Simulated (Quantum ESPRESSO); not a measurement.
# FeAgO2: a ladder in the functional

How much do the magnetic results of FeAgO2 hang on the functional?

Program: Quantum ESPRESSO 7.5. Level of theory: LDA with U = 4.5 eV on Fe d (ortho-atomic projectors); plane waves with GBRV 1.5 LDA potentials, no spin-orbit coupling (settings of the first rung). Results are calculated unless marked as measured.

The database entry behind the starting cell has ideal inner coordinates that were not refined, so it need not match the best structure at ambient conditions.

### Step 1. Set-up

The structure is hexagonal, space group P6_3/mmc (No. 194). The conventional cell has a = 3.039 Å, b = 3.039 Å, c = 12.395 Å, α = 90.00°, β = 90.00°, γ = 120.00°. Fe has 6 O at 2.04 Å nearest. Ag has 2 O at 2.07 Å nearest. Nearest to O lie 3 Fe at 2.04 Å and 1 Ag at 2.07 Å. Farther neighbours and most contacts between anions are not listed.

The cell comes from the Crystallography Open Database.

### Step 2. Rung 1, start ferro ++

Input file pw.in:

```
&CONTROL
  calculation = 'scf'
  prefix = 'pwscf'
  outdir = './tmp'
  pseudo_dir = './pseudo'
  disk_io = 'nowf'
  tprnfor = .true.
  tstress = .true.
/
&SYSTEM
  ibrav = 0
  nat = 8
  ntyp = 3
  ecutwfc = 40
  ecutrho = 280
  nbnd = 64
  occupations = 'smearing'
  smearing = 'fd'
  degauss = 0.00734986
  nspin = 2
  starting_magnetization(1) = 0.25
  starting_magnetization(2) = 0
  starting_magnetization(3) = 0
/
&ELECTRONS
  conv_thr = 1.6d-08
  electron_maxstep = 150
  mixing_beta = 0.3
/
ATOMIC_SPECIES
Fe     55.8450 fe_lda_v1.5.uspp.F.UPF
Ag    107.8682 ag_lda_v1.4.uspp.F.UPF
O      15.9990 o_lda_v1.2.uspp.F.UPF
CELL_PARAMETERS angstrom
   3.0390000000    0.0000000000    0.0000000000
  -1.5195000000    2.6318512021    0.0000000000
   0.0000000000    0.0000000000   12.3950000000
ATOMIC_POSITIONS crystal
Fe      0.0000000000    0.0000000000    0.0000000000
Fe      0.0000000000    0.0000000000    0.5000000000
Ag      0.3333333333    0.6666666667    0.2500000000
Ag      0.6666666667    0.3333333333    0.7500000000
O       0.3333333333    0.6666666667    0.0833000000
O       0.6666666667    0.3333333333    0.5833000000
O       0.3333333333    0.6666666667    0.4167000000
O       0.6666666667    0.3333333333    0.9167000000
K_POINTS automatic
8 8 2 0 0 0
HUBBARD {ortho-atomic}
U Fe-3d 4.5000
```

On the command line:

```console
OMP_NUM_THREADS=1 mpirun -n 4 pw.x -nk 4 -in pw.in > pw.out
```

Output:

```text
Program PWSCF v.7.5 starts

     Message from routine setup:
     using ibrav=0 with symmetry is DISCOURAGED, use correct ibrav instead

     K-points division:     npool     =       4
     Subspace diagonalization in iterative solution of the eigenvalue problem:

     bravais-lattice index     =            0
     lattice parameter (alat)  =       5.7429  a.u.
     unit-cell volume          =     669.0139 (a.u.)^3
     number of atoms/cell      =            8
     number of atomic types    =            3
     number of electrons       =        94.00
     number of Kohn-Sham states=           64
     kinetic-energy cutoff     =      40.0000  Ry
     charge density cutoff     =     280.0000  Ry
     scf convergence threshold =      1.6E-08
     mixing beta               =       0.3000
     number of iterations used =            8  plain     mixing
     Exchange-correlation= SLA  PZ   NOGX NOGC
                           (   1   1   0   0   0   0   0)
     Hubbard projectors: ortho-atomic
     Hubbard parameters of DFT+U (Dudarev formulation) in eV:
     U(Fe-3d) =  4.5000

     Internal variables: lda_plus_u =T, lda_plus_u_kind = 0

     Internal variables: orbital_resolved =F, hub_pot_fix =F, apply_U = F

     celldm(1)=   5.742878  celldm(2)=   0.000000  celldm(3)=   0.000000
     celldm(4)=   0.000000  celldm(5)=   0.000000  celldm(6)=   0.000000

     crystal axes: (cart. coord. in units of alat)
               a(1) = (   1.000000   0.000000   0.000000 )
               a(2) = (  -0.500000   0.866025   0.000000 )
               a(3) = (   0.000000   0.000000   4.078644 )

     reciprocal axes: (cart. coord. in units 2 pi/alat)
               b(1) = (  1.000000  0.577350 -0.000000 )
               b(2) = (  0.000000  1.154701  0.000000 )
               b(3) = (  0.000000 -0.000000  0.245180 )

     PseudoPot. # 1 for Fe read from file:
     fe_lda_v1.5.uspp.F.UPF
     Pseudo is Ultrasoft + core correction, Zval = 16.0

     PseudoPot. # 2 for Ag read from file:
     ag_lda_v1.4.uspp.F.UPF
     Pseudo is Ultrasoft + core correction, Zval = 19.0

     PseudoPot. # 3 for O  read from file:
     o_lda_v1.2.uspp.F.UPF
     Pseudo is Ultrasoft + core correction, Zval =  6.0

     atomic species   valence    mass     pseudopotential
     Fe               16.00    55.84500     Fe( 1.00)
     Ag               19.00   107.86820     Ag( 1.00)
     O                 6.00    15.99900     O ( 1.00)

     Starting magnetic structure
     atomic species   magnetization
     Fe              0.250
     Ag              0.000
     O               0.000

     24 Sym. Ops., with inversion, found (12 have fractional translation)

   Cartesian axes

     site n.     atom                  positions (alat units)
         1        Fe     tau(   1) = (   0.0000000   0.0000000   0.0000000  )
         2        Fe     tau(   2) = (   0.0000000   0.0000000   2.0393221  )
         3        Ag     tau(   3) = (  -0.0000000   0.5773503   1.0196611  )
         4        Ag     tau(   4) = (   0.5000000   0.2886751   3.0589832  )
         5        O      tau(   5) = (  -0.0000000   0.5773503   0.3397511  )
         6        O      tau(   6) = (   0.5000000   0.2886751   2.3790732  )
         7        O      tau(   7) = (  -0.0000000   0.5773503   1.6995711  )
         8        O      tau(   8) = (   0.5000000   0.2886751   3.7388932  )

     number of k points=    20  Fermi-Dirac smearing, width (Ry)=  0.0073
                       cart. coord. in units 2pi/alat
        k(    1) = (   0.0000000   0.0000000   0.0000000), wk =   0.0078125
        k(    2) = (   0.0000000   0.0000000  -0.1225898), wk =   0.0078125
        k(    3) = (   0.0000000   0.1443376   0.0000000), wk =   0.0468750
        k(    4) = (   0.0000000   0.1443376  -0.1225898), wk =   0.0468750
        k(    5) = (   0.0000000   0.2886751   0.0000000), wk =   0.0468750
        [... 15 further k-points ...]

     Dense  grid:    53045 G-vectors     FFT dimensions: (  32,  32, 128)

     Smooth grid:    22877 G-vectors     FFT dimensions: (  24,  24,  96)

     Check: negative core charge=   -0.000026
     Generating pointlists ...
     new r_m :   0.2763 (alat units)  1.5869 (a.u.) for type    1
     new r_m :   0.2805 (alat units)  1.6107 (a.u.) for type    2
     new r_m :   0.2763 (alat units)  1.5869 (a.u.) for type    3

     Initial potential from superposition of free atoms

     starting charge      90.9999, renormalised to      94.0000

     STARTING HUBBARD OCCUPATIONS:

     =================== HUBBARD OCCUPATIONS ===================
     ------------------------ ATOM    1 ------------------------
     Tr[ns(  1)] (up, down, total) =   5.00000  0.00000  5.00000
     Atomic magnetic moment for atom   1 =   5.00000
     [... lines left out ...]
     ------------------------ ATOM    2 ------------------------
     Tr[ns(  2)] (up, down, total) =   5.00000  0.00000  5.00000
     Atomic magnetic moment for atom   2 =   5.00000
     [... lines left out ...]
     Number of occupied Hubbard levels =   10.0000

     Atomic wfc used for Hubbard projectors are orthogonalized

     Starting wfcs are   68 randomized atomic wfcs

     Self-consistent Calculation

     iteration #  1     ecut=    40.00 Ry     beta= 0.30
     Davidson diagonalization with overlap
     ethr =  1.00E-02,  avg # of iterations =  4.2

     =================== HUBBARD OCCUPATIONS ===================
     ------------------------ ATOM    1 ------------------------
     Tr[ns(  1)] (up, down, total) =   4.95905  4.68304  9.64209
     Atomic magnetic moment for atom   1 =   0.27601
     [... lines left out ...]
     ------------------------ ATOM    2 ------------------------
     Tr[ns(  2)] (up, down, total) =   4.95905  4.68304  9.64209
     Atomic magnetic moment for atom   2 =   0.27601
     [... lines left out ...]
     Number of occupied Hubbard levels =   19.2842

     total energy              =   -1187.28627099 Ry
     estimated scf accuracy    <      79.42175447 Ry

     total magnetization       =     0.58 Bohr mag/cell
     absolute magnetization    =     1.37 Bohr mag/cell

     iteration #  2     ecut=    40.00 Ry     beta= 0.30
     Davidson diagonalization with overlap
     ethr =  1.00E-02,  avg # of iterations =  4.3

     total energy              =   -1212.09544425 Ry
     estimated scf accuracy    <     189.50146644 Ry

     total magnetization       =     0.25 Bohr mag/cell
     absolute magnetization    =     0.36 Bohr mag/cell

     [... further iterations left out ...]

     iteration # 19     ecut=    40.00 Ry     beta= 0.30
     Davidson diagonalization with overlap
     ethr =  1.48E-10,  avg # of iterations =  2.0

     total energy              =   -1220.78608888 Ry
     estimated scf accuracy    <       0.00000007 Ry

     total magnetization       =    10.00 Bohr mag/cell
     absolute magnetization    =    10.00 Bohr mag/cell

     iteration # 20     ecut=    40.00 Ry     beta= 0.30
     Davidson diagonalization with overlap
     ethr =  7.88E-11,  avg # of iterations =  1.9

     Magnetic moment per site  (integrated on atomic sphere of radius R)
     atom   1 (R=0.276)  charge= 13.0782  magn=  3.9681
     atom   2 (R=0.276)  charge= 13.0782  magn=  3.9681
     atom   3 (R=0.280)  charge= 15.3273  magn=  0.0405
     atom   4 (R=0.280)  charge= 15.3273  magn=  0.0405
     atom   5 (R=0.276)  charge=  5.5561  magn=  0.2896
     atom   6 (R=0.276)  charge=  5.5561  magn=  0.2896
     atom   7 (R=0.276)  charge=  5.5561  magn=  0.2896
     atom   8 (R=0.276)  charge=  5.5561  magn=  0.2896

     End of self-consistent calculation

     =================== HUBBARD OCCUPATIONS ===================
     ------------------------ ATOM    1 ------------------------
     Tr[ns(  1)] (up, down, total) =   4.97881  0.73157  5.71038
     Atomic magnetic moment for atom   1 =   4.24724
     [... lines left out ...]
     ------------------------ ATOM    2 ------------------------
     Tr[ns(  2)] (up, down, total) =   4.97881  0.73157  5.71038
     Atomic magnetic moment for atom   2 =   4.24724
     [... lines left out ...]
     Number of occupied Hubbard levels =   11.4208

     [... lines left out ...]
     the Fermi energy is    11.7643 ev

!    total energy              =   -1220.78608889 Ry
     estimated scf accuracy    <          8.0E-09 Ry
     smearing contrib. (-TS)   =      -0.00012694 Ry
     internal energy E=F+TS    =   -1220.78596194 Ry

     The total energy is F=E-TS. E is the sum of the following terms:
     one-electron contribution =    -637.31240532 Ry
     hartree contribution      =     359.96183583 Ry
     xc contribution           =    -143.45543343 Ry
     ewald contribution        =    -800.17791989 Ry
     Hubbard energy            =       0.19796087 Ry

     total magnetization       =    10.00 Bohr mag/cell
     absolute magnetization    =    10.00 Bohr mag/cell

     convergence has been achieved in  20 iterations

     Forces acting on atoms (cartesian axes, Ry/au):

     atom    1 type  1   force =     0.00000000    0.00000000   -0.00000000
     atom    2 type  1   force =     0.00000000    0.00000000    0.00000000
     atom    3 type  2   force =    -0.00000000   -0.00000000    0.00000000
     atom    4 type  2   force =     0.00000000    0.00000000    0.00000000
     atom    5 type  3   force =     0.00000000   -0.00000000   -0.00179520
     atom    6 type  3   force =    -0.00000000    0.00000000   -0.00179520
     atom    7 type  3   force =    -0.00000000   -0.00000000    0.00179520
     atom    8 type  3   force =    -0.00000000    0.00000000    0.00179520

     Total force =     0.003590     Total SCF correction =     0.000153

     Computing stress (Cartesian axis) and pressure

          total   stress  (Ry/bohr**3)                   (kbar)     P=      -59.63
  -0.00037176  -0.00000000   0.00000000          -54.69       -0.00        0.00
  -0.00000000  -0.00037176   0.00000000           -0.00      -54.69        0.00
   0.00000000   0.00000000  -0.00047247            0.00        0.00      -69.50

=------------------------------------------------------------------------------=
   JOB DONE.
=------------------------------------------------------------------------------=
```

Elapsed: 92 s, on 4 MPI ranks of Arm Neoverse V1, shared host; peak memory 0.71 GiB; 6.1 min of CPU time.

Spin moment in the atom's sphere by atom:

| atom | spin moment in the atom's sphere (μB) |
| --- | --- |
| Fe1 | 3.97 |
| Fe2 | 3.97 |
| Ag3 | 0.04 |
| Ag4 | 0.04 |
| O5 | 0.29 |
| O6 | 0.29 |
| O7 | 0.29 |
| O8 | 0.29 |

This step gave:

```
magnetization : 9.998 μB
final state   : ferromagnetic
```

### Step 3. Rung 1, start antiferro +-

Edit pw.in of step 2 so:

```diff
@@ -12,6 +12,6 @@
   nat = 8
-  ntyp = 3
+  ntyp = 4
   ecutwfc = 40
   ecutrho = 280
-  nbnd = 64
+  nbnd = 60
   occupations = 'smearing'
@@ -21,4 +21,5 @@
   starting_magnetization(1) = 0.25
-  starting_magnetization(2) = 0
+  starting_magnetization(2) = -0.25
   starting_magnetization(3) = 0
+  starting_magnetization(4) = 0
 /
@@ -30,3 +31,4 @@
 ATOMIC_SPECIES
-Fe     55.8450 fe_lda_v1.5.uspp.F.UPF
+Fe1    55.8450 fe_lda_v1.5.uspp.F.UPF
+Fe2    55.8450 fe_lda_v1.5.uspp.F.UPF
 Ag    107.8682 ag_lda_v1.4.uspp.F.UPF
@@ -38,4 +40,4 @@
 ATOMIC_POSITIONS crystal
-Fe      0.0000000000    0.0000000000    0.0000000000
-Fe      0.0000000000    0.0000000000    0.5000000000
+Fe1     0.0000000000    0.0000000000    0.0000000000
+Fe2     0.0000000000    0.0000000000    0.5000000000
 Ag      0.3333333333    0.6666666667    0.2500000000
@@ -49,2 +51,3 @@
 HUBBARD {ortho-atomic}
-U Fe-3d 4.5000
+U Fe1-3d 4.5000
+U Fe2-3d 4.5000
```

Output:

```text
     [... lines left out ...]
Program PWSCF v.7.5 starts
     [... lines left out ...]
     number of atoms/cell      =            8
     [... lines left out ...]
     number of electrons       =        94.00
     number of Kohn-Sham states=           60
     kinetic-energy cutoff     =      40.0000  Ry
     charge density cutoff     =     280.0000  Ry
     scf convergence threshold =      1.6E-08
     [... lines left out ...]
     12 Sym. Ops., with inversion, found
     [... lines left out ...]
     number of k points=    20  Fermi-Dirac smearing, width (Ry)=  0.0073
     [... lines left out ...]
     iteration # 23     ecut=    40.00 Ry     beta= 0.30
     [... lines left out ...]
     Magnetic moment per site  (integrated on atomic sphere of radius R)
     atom   1 (R=0.276)  charge= 13.0798  magn=  3.9642
     atom   2 (R=0.276)  charge= 13.0783  magn= -3.9638
     atom   3 (R=0.280)  charge= 15.3270  magn= -0.0000
     atom   4 (R=0.280)  charge= 15.3270  magn= -0.0000
     atom   5 (R=0.276)  charge=  5.5556  magn=  0.2803
     atom   6 (R=0.276)  charge=  5.5547  magn= -0.2802
     atom   7 (R=0.276)  charge=  5.5547  magn= -0.2802
     atom   8 (R=0.276)  charge=  5.5556  magn=  0.2803
     [... lines left out ...]
     Tr[ns(  1)] (up, down, total) =   4.97778  0.73470  5.71249
     [... lines left out ...]
     Tr[ns(  2)] (up, down, total) =   0.73465  4.97779  5.71244
     [... lines left out ...]
     the Fermi energy is    11.7376 ev
!    total energy              =   -1220.78735791 Ry
     estimated scf accuracy    <       0.00000001 Ry
     smearing contrib. (-TS)   =      -0.00007472 Ry
     [... lines left out ...]
     total magnetization       =     0.00 Bohr mag/cell
     absolute magnetization    =     9.83 Bohr mag/cell
     convergence has been achieved in  23 iterations
     [... lines left out ...]
     Total force =     0.002605     Total SCF correction =     0.000086
     [... lines left out ...]
          total   stress  (Ry/bohr**3)                   (kbar)     P=      -60.90
     [... lines left out ...]
```

Wall time 1.7 min (4 MPI ranks); peak memory 0.75 GiB.

Spin moment in the atom's sphere by atom:

| atom | spin moment in the atom's sphere (μB) |
| --- | --- |
| Fe1 | 3.96 |
| Fe2 | -3.96 |
| Ag3 | 0.00 |
| Ag4 | 0.00 |
| O5 | 0.28 |
| O6 | -0.28 |
| O7 | -0.28 |
| O8 | 0.28 |

Read from the output:

```yaml
magnetization: 0 μB
final_state: antiferromagnetic
```

### Step 4. Rung 2, start ferro ++

Input file pw.in:

```
&CONTROL
  calculation = 'scf'
  prefix = 'pwscf'
  outdir = './tmp'
  pseudo_dir = './pseudo'
  disk_io = 'nowf'
  tprnfor = .true.
  tstress = .true.
/
&SYSTEM
  ibrav = 0
  nat = 8
  ntyp = 3
  ecutwfc = 40
  ecutrho = 280
  nbnd = 64
  occupations = 'smearing'
  smearing = 'fd'
  degauss = 0.00734986
  nspin = 2
  starting_magnetization(1) = 0.25
  starting_magnetization(2) = 0
  starting_magnetization(3) = 0
/
&ELECTRONS
  conv_thr = 1.6d-08
  electron_maxstep = 150
  mixing_beta = 0.3
/
ATOMIC_SPECIES
Fe     55.8450 fe_pbesol_v1.5.uspp.F.UPF
Ag    107.8682 ag_pbesol_v1.4.uspp.F.UPF
O      15.9990 o_pbesol_v1.2.uspp.F.UPF
CELL_PARAMETERS angstrom
   3.0390000000    0.0000000000    0.0000000000
  -1.5195000000    2.6318512021    0.0000000000
   0.0000000000    0.0000000000   12.3950000000
ATOMIC_POSITIONS crystal
Fe      0.0000000000    0.0000000000    0.0000000000
Fe      0.0000000000    0.0000000000    0.5000000000
Ag      0.3333333333    0.6666666667    0.2500000000
Ag      0.6666666667    0.3333333333    0.7500000000
O       0.3333333333    0.6666666667    0.0833000000
O       0.6666666667    0.3333333333    0.5833000000
O       0.3333333333    0.6666666667    0.4167000000
O       0.6666666667    0.3333333333    0.9167000000
K_POINTS automatic
8 8 2 0 0 0
HUBBARD {ortho-atomic}
U Fe-3d 4.5000
```

Output:

```text
     [... lines left out ...]
Program PWSCF v.7.5 starts
     [... lines left out ...]
     number of atoms/cell      =            8
     [... lines left out ...]
     number of electrons       =        94.00
     number of Kohn-Sham states=           64
     kinetic-energy cutoff     =      40.0000  Ry
     charge density cutoff     =     280.0000  Ry
     scf convergence threshold =      1.6E-08
     [... lines left out ...]
     24 Sym. Ops., with inversion, found (12 have fractional translation)
     [... lines left out ...]
     number of k points=    20  Fermi-Dirac smearing, width (Ry)=  0.0073
     [... lines left out ...]
     iteration # 20     ecut=    40.00 Ry     beta= 0.30
     [... lines left out ...]
     Magnetic moment per site  (integrated on atomic sphere of radius R)
     atom   1 (R=0.276)  charge= 13.0671  magn=  3.9957
     atom   2 (R=0.276)  charge= 13.0671  magn=  3.9957
     atom   3 (R=0.280)  charge= 15.3455  magn=  0.0370
     atom   4 (R=0.280)  charge= 15.3455  magn=  0.0370
     atom   5 (R=0.276)  charge=  5.5707  magn=  0.2778
     atom   6 (R=0.276)  charge=  5.5707  magn=  0.2778
     atom   7 (R=0.276)  charge=  5.5707  magn=  0.2778
     atom   8 (R=0.276)  charge=  5.5707  magn=  0.2778
     [... lines left out ...]
     Tr[ns(  1)] (up, down, total) =   4.98006  0.70825  5.68831
     [... lines left out ...]
     Tr[ns(  2)] (up, down, total) =   4.98006  0.70825  5.68831
     [... lines left out ...]
     the Fermi energy is    12.1091 ev
!    total energy              =   -1220.06629821 Ry
     estimated scf accuracy    <          7.2E-09 Ry
     smearing contrib. (-TS)   =      -0.00006352 Ry
     [... lines left out ...]
     total magnetization       =    10.00 Bohr mag/cell
     absolute magnetization    =    10.00 Bohr mag/cell
     convergence has been achieved in  20 iterations
     [... lines left out ...]
     Total force =     0.002391     Total SCF correction =     0.000158
     [... lines left out ...]
          total   stress  (Ry/bohr**3)                   (kbar)     P=       -2.40
     [... lines left out ...]
```

Wall time 95 s (4 MPI ranks); peak memory 0.72 GiB.

Read from the output:

* magnetization: 9.999 μB
* final state: ferromagnetic
* largest moment: 3.996 μB

(Continued in part 2 of 3.)

[Logs and program files are shortened in this print: banners, set-up blocks, solver, clock and traceback lines can be left out without a mark of their own.]

[Logs are printed without paths, hosts, clocks, repeated set-up lines and the standing remarks that a program may print on its own settings, such as how far it seeks lower states.]

[Hosts, paths, dates, database ids (printed as entryN), source tags and the programs' standing remarks are cut or masked in the printed files.]

[Where a cell is said to come from a database of computed structures, the database is the Materials Project.]
